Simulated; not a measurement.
# Tc of IrO2 (P4_2/mnm) from its phonons

Wanted: λ, ω_log and Tc of IrO2 (P4_2/mnm). The cell shown first is a relaxed one, from steps not shown here.

Program: an electronic-structure code. Level of theory: DFT PBE, scalar-relativistic, plane waves, PAW; PAW set soft_1. Results are calculated unless marked as measured.

**1. The cell after earlier relaxation steps**

The structure is tetragonal, space group P4_2/mnm (No. 136). Conventional cell: a = 4.529 Å, b = 4.529 Å, c = 3.180 Å, α = 90.00°, β = 90.00°, γ = 90.00°. Nearest to Ir lie 6 O at 1.98 to 2.01 Å. Nearest to O lie 3 Ir at 1.98 to 2.01 Å. Farther neighbours and most contacts between anions are not listed.

As a file:

```cif
data_structure
_symmetry_space_group_name_H-M 'P 1'
_symmetry_Int_Tables_number 1
_cell_length_a 4.5286
_cell_length_b 4.5286
_cell_length_c 3.1800
_cell_angle_alpha 90.000
_cell_angle_beta 90.000
_cell_angle_gamma 90.000
_cell_volume 65.22
loop_
_atom_site_label
_atom_site_type_symbol
_atom_site_fract_x
_atom_site_fract_y
_atom_site_fract_z
_atom_site_occupancy
Ir1 Ir 0.00000 0.00000 0.00000 1
Ir2 Ir 0.50000 0.50000 0.50000 1
O3 O 0.30844 0.30844 0.00000 1
O4 O 0.19156 0.80844 0.50000 1
O5 O 0.69156 0.69156 0.00000 1
O6 O 0.80844 0.19156 0.50000 1
```

**2. Electron–phonon run: q 2×2×2, k 6×6×8, scattering 8×8×12**

The run that gives the couplings also evaluates McMillan's and Allen and Dynes's formulas and, where asked, the Eliashberg equations, over a range of μ*.

Contents of input.yaml:

```yaml
crystal:
  lattice:
    - [4.5286086696, 0.0, 0.0]
    - [0.0, 4.5286086696, 0.0]
    - [0.0, 0.0, 3.1800389404]
  atoms:
    - { symbol: Ir, position: [0.0, 0.0, 0.0] }
    - { symbol: Ir, position: [0.5, 0.5, 0.5] }
    - { symbol: O, position: [0.3084402974, 0.3084402974, 0.0] }
    - { symbol: O, position: [0.1915597026, 0.8084402974, 0.5] }
    - { symbol: O, position: [0.6915597026, 0.6915597026, 0.0] }
    - { symbol: O, position: [0.8084402974, 0.1915597026, 0.5] }
kpoints:
  mp_grid: { grid: [6, 6, 8] }
hamiltonian:
  xc: pbe
  pseudopotentials: { kind: paw, paw: { folder: soft_1 } }
scf:
  occupations: { method: methfessel_paxton, width: 0.2 }
output:
  eigenvalues: true
phonons:
  method: dfpt
  qmesh: [2, 2, 2]
  temperatures: { t_max: 1000, t_step: 50 }
  qpath:
    path:
      - [[0.0, 0.0, 0.0], [0.0, 0.5, 0.0], [0.5, 0.5, 0.0], [0.0, 0.0, 0.0], [0.0, 0.0, 0.5], [0.0, 0.5, 0.5], [0.5, 0.5, 0.5], [0.0, 0.0, 0.5]]
      - [[0.0, 0.5, 0.0], [0.0, 0.5, 0.5]]
    npoints: 6
  electrical_resistivity:
    mesh: [8, 8, 12]
    temperatures: [20.0, 50.0, 80.0, 100.0, 150.0, 200.0, 273.0, 300.0, 400.0, 500.0, 600.0, 800.0]
  superconductivity: { mesh: [8, 8, 12] }
```

Launch:

```
dft run input.yaml --threads 16 --pin off --max-ram 92160MiB --backend cuda --events-out ev --progress --plain --runs-dir out --max-vram 78GiB
```

Numbers of over 12 decimals in the logs are rounded to 6 here.

The program printed:

```text
Warning: phonons: the dynamical matrix that this run interpolates holds no multipole term above the dipole-dipole one, and a site of this crystal is no centre of inversion, so its interpolated transverse optical and acoustic branches and sound speeds can stay off near Gamma, and the density of states and the thermodynamics with them. What a run solves at a wave vector of phonons.qpoints, Gamma apart, where the deck admits one, is free of this, and under fd what a larger phonons.supercell samples
Engine: dft, aarch64-unknown-linux-gnu
Pseudopotentials: kind: paw
Pseudopotential: Ir, paw, valence charge 17, recommended cutoff 420 eV (normal), soft_1/Ir.paw
Pseudopotential: O, paw, valence charge 6, recommended cutoff 420 eV (normal), soft_1/O.paw
Functional definition: PBE
  parameter kappa = 0.804
  parameter beta = 0.066725
  exchange = pbe_x(kappa = kappa, mu = beta*pi^2/3)
  correlation = pbe_c(beta = beta)
[...]
Crystal: 6 atoms, lattice volume = 65.217 Å³
Basis set: ecut = 420 eV, 1251 PW (Γ), exchange–correlation on 64×64×48 points (8 copies of the dense FFT grid, shifted against one another)
Bands: 35, of which v1, the nominal top of the filled ones, is band 29 counted from 1 (28 counted from 0)
Symmetry: 16 space group operations
k-points: 50 of 288
Non-local potential: Ir, projectors of the file, l = 0: 3, l = 1: 2, l = 2: 2, l = 3: 1
Non-local potential: O, projectors of the file, l = 0: 2, l = 1: 2, l = 2: 1
PAW form: soft (Blöchl's): semilocal exchange-correlation on the pseudo side does not see the compensation charge
PAW one-centre angular grid: Ir, 590 points (default); XC on 64 Gauss nodes
PAW one-centre angular grid: O, 110 points (default); XC on 64 Gauss nodes
Initial density: superposition of atomic densities (chi_scale 0.1, normalization cell, long waves kept (reshape's long-wave potential 0.00 eV rms))
Initial wavefunctions: pseudopotential atomic-orbital guess
[...]
Functional: x = pbe(κ = 0.804, μ = 0.219515), c = pbe(β = 0.066725)
SCF iter   1: F=—  HF=-26138.475051 eV  |F-HF|=—  |Δ(HF+E_count)|=         —  Δρ=9.11e-2  dr2=1.95e0  ethr=3.10e-3  ⟨swp⟩=5.1  Hψ=6331  notcnv=0
preconditioner: auto → Kerker (q_TF=auto, 2.675 Å⁻¹)  [metal: Δε(μ)=0.057 eV  Ē_g=10.697 eV  σ=0.200 eV  W_gap=0.24  n_scr=18 (ndim 8)  ℏωp=29.8 eV  f_vac=0.000  D(μ)=2.74/eV (n_scr^D=18)]
SCF iter   2: F=—  HF=-26138.326576 eV  |F-HF|=—  |Δ(HF+E_count)|=   1.48e-1  S|Δr|=    0.00e0  Δρ=5.00e-2  dr2=6.07e-1  ethr=3.10e-3  ⟨swp⟩=2.0  Hψ=2359  notcnv=0
[...]
SCF iter  11: F=-26138.311966 eV  HF=-26138.311966 eV  |F-HF|=3.64e-12  |Δ(HF+E_count)|=  4.73e-11  S|Δr|=    0.00e0  Δρ=6.38e-8  dr2=1.96e-12  ethr=1.00e-12  ⟨swp⟩=7.4  Hψ=8045  notcnv=0
the search or the solves at the SCF's close seem to have found levels that the self-consistency loop had missed (the run counts 1). By its estimate they hold under 1e-12 electrons; where the run keeps them, the occupations were computed again with them
SCF 1 converged in 11 iterations: F = -26138.311966 eV  dr2 = 1.96e-12
  greatest PAW one-centre occupation: 1.000 electrons in one spin orbital (limit 2), on the Ir atom at site 1 (counted from 0), in its partial waves of l = 0
[...]
iter 1 solved again at ethr=5.98e-8 eV; its pass at ethr=3.10e-3 eV (dr2=3.47e-5 eV) is discarded
SCF iter   1: F=—  HF=-26138.311695 eV  |F-HF|=—  |Δ(HF+E_count)|=         —  Δρ=8.90e-7  dr2=3.25e-10  ethr=5.98e-8  ⟨swp⟩=3.9  Hψ=11363  notcnv=0
eigensolver tolerance schedule: the retry pair's looser diagonalisation over-reported the residual by 106734.09 of it (diagonalisation noise at an unbounded share of the residual, at the tolerance the schedule requests for it); recorded, not acted on — ethr = c·dr2/N_el stays at c = 1.0e-1
preconditioner: auto → LDOS  [metal: Δε(μ)=0.030 eV  Ē_g=10.892 eV  σ=0.200 eV  W_gap=0.13  n_scr=18 (ndim 8)  ℏωp=29.8 eV  f_vac=0.033  D(μ)=2.76/eV (n_scr^D=18)  β→1.0]
SCF iter   2: F=—  HF=-26138.311966 eV  |F-HF|=—  |Δ(HF+E_count)|=   2.71e-4  S|Δr|=    0.00e0  Δρ=1.33e-6  dr2=6.69e-10  ethr=1.00e-12  ⟨swp⟩=3.8  Hψ=4887  notcnv=0
[...]
SCF 2 converged in 5 iterations: F = -26138.311966 eV  dr2 = 8.02e-12
[...]
SCF 3 converged in 11 iterations: F = -26138.311966 eV  dr2 = 2.06e-12
[...]
SCF converged after 11 iterations
[...]
Hall coefficient in a weak field at 50 K (a third of the trace): 1.385e-10 m³/C (as a tensor it moves by 11.3 % between the two finest meshes); by each state's relaxation time: 1.434e-10 m³/C; by a constant relaxation time: 1.260e-10 m³/C
  mean free path at 80 K (of a tensor a third of its trace): 288 nm by what each carries, 239 by the Fermi surface alone
  Hall coefficient in a weak field at 80 K (a third of the trace): 1.393e-10 m³/C (as a tensor it moves by 13.0 % between the two finest meshes); by each state's relaxation time: 1.419e-10 m³/C; by a constant relaxation time: 1.258e-10 m³/C
  mean free path at 100 K (of a tensor a third of its trace): 157 nm by what each carries, 133 by the Fermi surface alone
  Hall coefficient in a weak field at 100 K (a third of the trace): 1.383e-10 m³/C (as a tensor it moves by 12.3 % between the two finest meshes); by each state's relaxation time: 1.422e-10 m³/C; by a constant relaxation time: 1.257e-10 m³/C
  mean free path at 150 K (of a tensor a third of its trace): 59.9 nm by what each carries, 52.5 by the Fermi surface alone
  Hall coefficient in a weak field at 150 K (a third of the trace): 1.394e-10 m³/C (as a tensor it moves by 10.5 % between the two finest meshes); by each state's relaxation time: 1.434e-10 m³/C; by a constant relaxation time: 1.256e-10 m³/C
  mean free path at 200 K (of a tensor a third of its trace): 32.2 nm by what each carries, 28.4 by the Fermi surface alone
  Hall coefficient in a weak field at 200 K (a third of the trace): 1.401e-10 m³/C (as a tensor it moves by 9.5 % between the two finest meshes); by each state's relaxation time: 1.432e-10 m³/C; by a constant relaxation time: 1.254e-10 m³/C
  mean free path at 273 K (of a tensor a third of its trace): 17.1 nm by what each carries, 15.3 by the Fermi surface alone
  Hall coefficient in a weak field at 273 K (a third of the trace): 1.373e-10 m³/C (as a tensor it moves by 8.6 % between the two finest meshes); by each state's relaxation time: 1.405e-10 m³/C; by a constant relaxation time: 1.252e-10 m³/C
  mean free path at 300 K (of a tensor a third of its trace): 14.3 nm by what each carries, 12.9 by the Fermi surface alone
  Hall coefficient in a weak field at 300 K (a third of the trace): 1.358e-10 m³/C (as a tensor it moves by 8.3 % between the two finest meshes); by each state's relaxation time: 1.394e-10 m³/C; by a constant relaxation time: 1.252e-10 m³/C
  mean free path at 400 K (of a tensor a third of its trace): 8.71 nm by what each carries, 8.02 by the Fermi surface alone
  Hall coefficient in a weak field at 400 K (a third of the trace): 1.312e-10 m³/C (as a tensor it moves by 7.6 % between the two finest meshes); by each state's relaxation time: 1.359e-10 m³/C; by a constant relaxation time: 1.248e-10 m³/C
  mean free path at 500 K (of a tensor a third of its trace): 6.24 nm by what each carries, 5.80 by the Fermi surface alone
  Hall coefficient in a weak field at 500 K (a third of the trace): 1.287e-10 m³/C (as a tensor it moves by 7.1 % between the two finest meshes); by each state's relaxation time: 1.340e-10 m³/C; by a constant relaxation time: 1.243e-10 m³/C
  mean free path at 600 K (of a tensor a third of its trace): 4.88 nm by what each carries, 4.56 by the Fermi surface alone
  Hall coefficient in a weak field at 600 K (a third of the trace): 1.274e-10 m³/C (as a tensor it moves by 6.9 % between the two finest meshes); by each state's relaxation time: 1.330e-10 m³/C; by a constant relaxation time: 1.236e-10 m³/C
  mean free path at 800 K (of a tensor a third of its trace): 3.43 nm by what each carries, 3.19 by the Fermi surface alone
  Hall coefficient in a weak field at 800 K (a third of the trace): 1.266e-10 m³/C (as a tensor it moves by 6.8 % between the two finest meshes); by each state's relaxation time: 1.323e-10 m³/C; by a constant relaxation time: 1.214e-10 m³/C
  the resistivity times a path that all electrons share, by the Fermi surface of the deck's mesh alone (a third of the trace): 1.281e-15 Ω·m²
  not converged in the mesh (λ_tr; the resistivity at 20 K by 30.49 %; the resistivity at 50 K by 24.10 %; the resistivity at 80 K by 24.56 %; the resistivity at 100 K by 24.77 %; the resistivity at 150 K by 25.09 %; the resistivity at 200 K by 25.25 %; the resistivity at 273 K by 25.36 %; the resistivity at 300 K by 25.38 %; the resistivity at 400 K by 25.41 %; the resistivity at 500 K by 25.40 %; the resistivity at [...]
  vibrations of 8 cells: unjudged by the run; compare a larger repeat
  the changes of the potential over all sites missed a rigid shift's by 0.00 % (the site terms' by 0.00 %)
  between the force constants' wavevectors the phonons are obtained by Fourier interpolation alone: along a vector of fewer than three repeats the shortest translation of the supercell is 6.360 Å, and under 7.500 Å the phonon self-energy is left out by default: enlarge phonons.supercell (under dfpt, phonons.qmesh)
--- Superconductivity: potentials and phonons of a 2×2×2 supercell ---
           mesh         λ    ħω_log (meV)  μ* declared at (meV)
         8×8×12    0.1589          46.108               60.782
          4×4×6    0.1595          46.857               61.068
  λ by the species' shares of the modes' patterns: Ir 0.0459, O 0.1130
  with the Fermi level up to 91.2 meV (the hardest mode) off, states and modes as they are: density of states 1.4508 to 1.5420 /eV of one spin and cell, λ 0.1527 to 0.1703
  transition temperature on the deck's mesh (K), isotropic and anisotropic, restricted to the Fermi surface (FSR) and over the full bandwidth (FBW), and the last with the density of states resolved in a narrower window:
        μ*   McMillan   Allen–Dynes      iso. FSR      iso. FBW    aniso. FSR    aniso. FBW  narrow window
      0.08      0.000         0.000    none_found    none_found    none_found    none_found     none_found
      0.10      0.000         0.000    none_found    none_found    none_found    none_found     none_found
      0.12      0.000         0.000    none_found    none_found    none_found    none_found     none_found
      0.13      0.000         0.000    none_found    none_found    none_found    none_found     none_found
      0.14      0.000         0.000    none_found    none_found    none_found    none_found     none_found
      0.16          -             -    none_found    none_found    none_found    none_found     none_found
      0.20          -             -    none_found    none_found    none_found    none_found     none_found
  none_found: no transition down to 0.1 K
  isotope coefficients −∂ln Tc/∂ln M under μ* = 0.13, the force constants as they are, of the isotropic transitions restricted to the Fermi surface and over the full bandwidth: Ir - and -, O - and -
  converged in the mesh: between neighbouring meshes, the two finest first, λ moves by 0.38 % and the anisotropic transition temperature over the full bandwidth at μ* = 0.13 by nothing (neither mesh has one); converged means that the two finest part by at most 2.00 % and 5.00 %
  vibrations of 8 cells: unjudged by the run; compare a larger repeat
  the changes of the potential over all sites missed a rigid shift's by 0.00 % (the site terms' by 0.00 %)
  between the force constants' wavevectors the phonons are obtained by Fourier interpolation alone: along a vector of fewer than three repeats the shortest translation of the supercell is 6.360 Å, and under 7.500 Å the phonon self-energy is left out by default: enlarge phonons.supercell (under dfpt, phonons.qmesh)
```

Run time: 24 s. Hardware: 1 × NVIDIA GB200 with 16 threads of Arm Neoverse V2, shared host; peak memory 1.8 GiB; 4 min of CPU time.

This run has no spin polarisation, although Ir can carry a moment.

This step gave:

```yaml
volume_per_atom: 10.87 Å³/atom
metallic_on_mesh: yes
gap_on_the_k_mesh: 0 eV
zero_point_energy: 0.4670 eV/cell
share_of_imaginary_modes_in_the_plain_interpolation_between_solved_wavevectors: 0
highest_frequency_solved_or_plainly_interpolated: 735.4 cm⁻¹
debye_temperature_second_moment: 876 K
resistivity_at_300_k: 10.01 μΩ cm, mean of the axes
coupling_constant_lambda: 0.1589
density_of_states_at_the_fermi_level: 1.487 states/eV a spin and cell
log_mean_phonon_energy_omega_log: 46.11 meV
transport_coupling_constant_lambda_tr: 0.1759, 0.1759, 0.167 (xx, yy, zz)
drude_plasma_energy: 4.007, 4.007, 3.089 eV (xx, yy, zz)
resistivity_times_mean_free_path: 11.14, 11.14, 16.14 × 10⁻¹⁶ Ω m² (xx, yy, zz)
second_moment_phonon_energy_omega: 60.78 meV
```

An empty cell: under 1 mK by a formula, or no transition down to the floor of the Eliashberg search. Transition temperatures:

```csv
μ*,McMillan Tc (K),Allen–Dynes Tc (K)
0.08,-,-
0.1,-,-
0.12,-,-
0.13,-,-
0.14,-,-
0.16,-,-
0.2,-,-
```

**3. Electron–phonon run: q 2×2×3, k 6×6×9, scattering 12×12×12**

The next rung changes the q mesh, which sets the reach of the force constants and couplings; the k mesh of the density and its response; the scattering mesh, which samples the Fermi surface; the phonon self-energy between the q points, now taken in.

input.yaml, as its differences from that of step 2:

```diff
@@ -13,3 +13,3 @@
 kpoints:
-  mp_grid: { grid: [6, 6, 8] }
+  mp_grid: { grid: [6, 6, 9] }
 hamiltonian:
@@ -23,3 +23,3 @@
   method: dfpt
-  qmesh: [2, 2, 2]
+  qmesh: [2, 2, 3]
   temperatures: { t_max: 1000, t_step: 50 }
@@ -31,4 +31,4 @@
   electrical_resistivity:
-    mesh: [8, 8, 12]
+    mesh: [12, 12, 12]
     temperatures: [20.0, 50.0, 80.0, 100.0, 150.0, 200.0, 273.0, 300.0, 400.0, 500.0, 600.0, 800.0]
-  superconductivity: { mesh: [8, 8, 12] }
+  superconductivity: { mesh: [12, 12, 12] }
```

The program printed:

```text
[...]
Crystal: 6 atoms, lattice volume = 65.217 Å³
Basis set: ecut = 420 eV, 1251 PW (Γ), exchange–correlation on 64×64×48 points (8 copies of the dense FFT grid, shifted against one another)
Bands: 35, of which v1, the nominal top of the filled ones, is band 29 counted from 1 (28 counted from 0)
Symmetry: 16 space group operations
k-points: 50 of 324
[...]
SCF iter   1: F=—  HF=-26138.474006 eV  |F-HF|=—  |Δ(HF+E_count)|=         —  Δρ=9.11e-2  dr2=1.94e0  ethr=3.10e-3  ⟨swp⟩=5.1  Hψ=6288  notcnv=0
[...]
SCF iter   2: F=—  HF=-26138.326196 eV  |F-HF|=—  |Δ(HF+E_count)|=   1.48e-1  S|Δr|=    0.00e0  Δρ=5.00e-2  dr2=6.07e-1  ethr=3.10e-3  ⟨swp⟩=2.0  Hψ=2361  notcnv=0
[...]
SCF iter  11: F=-26138.311861 eV  HF=-26138.311861 eV  |F-HF|=3.64e-12  |Δ(HF+E_count)|=  4.37e-11  S|Δr|=    0.00e0  Δρ=6.24e-8  dr2=1.86e-12  ethr=1.00e-12  ⟨swp⟩=9.6  Hψ=8744  notcnv=0
SCF 1 converged in 11 iterations: F = -26138.311861 eV  dr2 = 1.86e-12
[...]
SCF iter   2: F=—  HF=-26138.311861 eV  |F-HF|=—  |Δ(HF+E_count)|=   2.73e-4  S|Δr|=    0.00e0  Δρ=1.32e-6  dr2=6.86e-10  ethr=1.00e-12  ⟨swp⟩=3.8  Hψ=4881  notcnv=0
[...]
SCF iter   5: F=-26138.311861 eV  HF=-26138.311861 eV  |F-HF|=0.00e0  |Δ(HF+E_count)|=  1.09e-11  S|Δr|=    0.00e0  Δρ=1.40e-7  dr2=8.29e-12  ethr=1.00e-12  ⟨swp⟩=1.2  Hψ=4196  notcnv=0
SCF 2 converged in 5 iterations: F = -26138.311861 eV  dr2 = 8.29e-12
[...]
SCF 3 converged in 11 iterations: F = -26138.311861 eV  dr2 = 1.94e-12
[...]
SCF converged after 11 iterations
[...]
vibrations of 12 cells: unjudged by the run; compare a larger repeat
[...]
at the force constants' own smearing the fine mesh and the k-points of their solves give squared frequencies that differ by 1.5 % of the larger at the most, at (0, 0, 0)
--- Superconductivity: potentials and phonons of a 2×2×3 supercell ---
           mesh         λ    ħω_log (meV)  μ* declared at (meV)
       12×12×12    0.1576          46.450               60.931
          6×6×6    0.1589          46.593               61.201
          3×3×3    0.1181          44.244               58.298
  λ by the species' shares of the modes' patterns: Ir 0.0450, O 0.1126
[...]
0.08      0.000         0.000    none_found    none_found    none_found    none_found     none_found
      0.10      0.000         0.000    none_found    none_found    none_found    none_found     none_found
      0.12      0.000         0.000    none_found    none_found    none_found    none_found     none_found
      0.13      0.000         0.000    none_found    none_found    none_found    none_found     none_found
      0.14      0.000         0.000    none_found    none_found    none_found    none_found     none_found
      0.16          -             -    none_found    none_found    none_found    none_found     none_found
      0.20          -             -    none_found    none_found    none_found    none_found     none_found
  none_found: no transition down to 0.1 K
[...]
vibrations of 12 cells: unjudged by the run; compare a larger repeat
[...]
```

Run time: 46 s. Hardware: 1 × NVIDIA GB200 with 16 threads; peak memory 3.1 GiB; 7.3 min of CPU time.

Numbers from this step:

* zero point energy: 0.4658 eV/cell
* highest frequency, solved or plainly interpolated: 731.9 cm⁻¹
* Debye temperature (second moment): 873 K
* resistivity at 300 K: 9.755 μΩ cm, mean of the axes
* coupling constant λ: 0.1576
* density of states at the Fermi level: 1.492 states/eV a spin and cell
* log mean phonon energy ħω_log: 46.45 meV
* transport coupling constant λ_tr: 0.1726, 0.1726, 0.1649 (xx, yy, zz)
* Drude plasma energy: 4.056, 4.056, 3.055 eV (xx, yy, zz)
* resistivity times mean free path: 10.91, 10.91, 16.42 × 10⁻¹⁶ Ω m² (xx, yy, zz)
* second-moment phonon energy ħω₂: 60.93 meV

An empty cell: under 1 mK by a formula, or no transition down to the floor of the Eliashberg search. Transition temperatures:

```csv
μ*,McMillan Tc (K),Allen–Dynes Tc (K)
0.08,-,-
0.1,-,-
0.12,-,-
0.13,-,-
0.14,-,-
0.16,-,-
0.2,-,-
```

[end of part 1 of 2]

[Logs are printed without paths, hosts, clocks, repeated set-up lines and the standing remarks that a program may print on its own settings, such as how far it seeks lower states.]

[Hosts, paths, dates, database ids (printed as entryN), source tags and the programs' standing remarks are cut or masked in the printed files.]
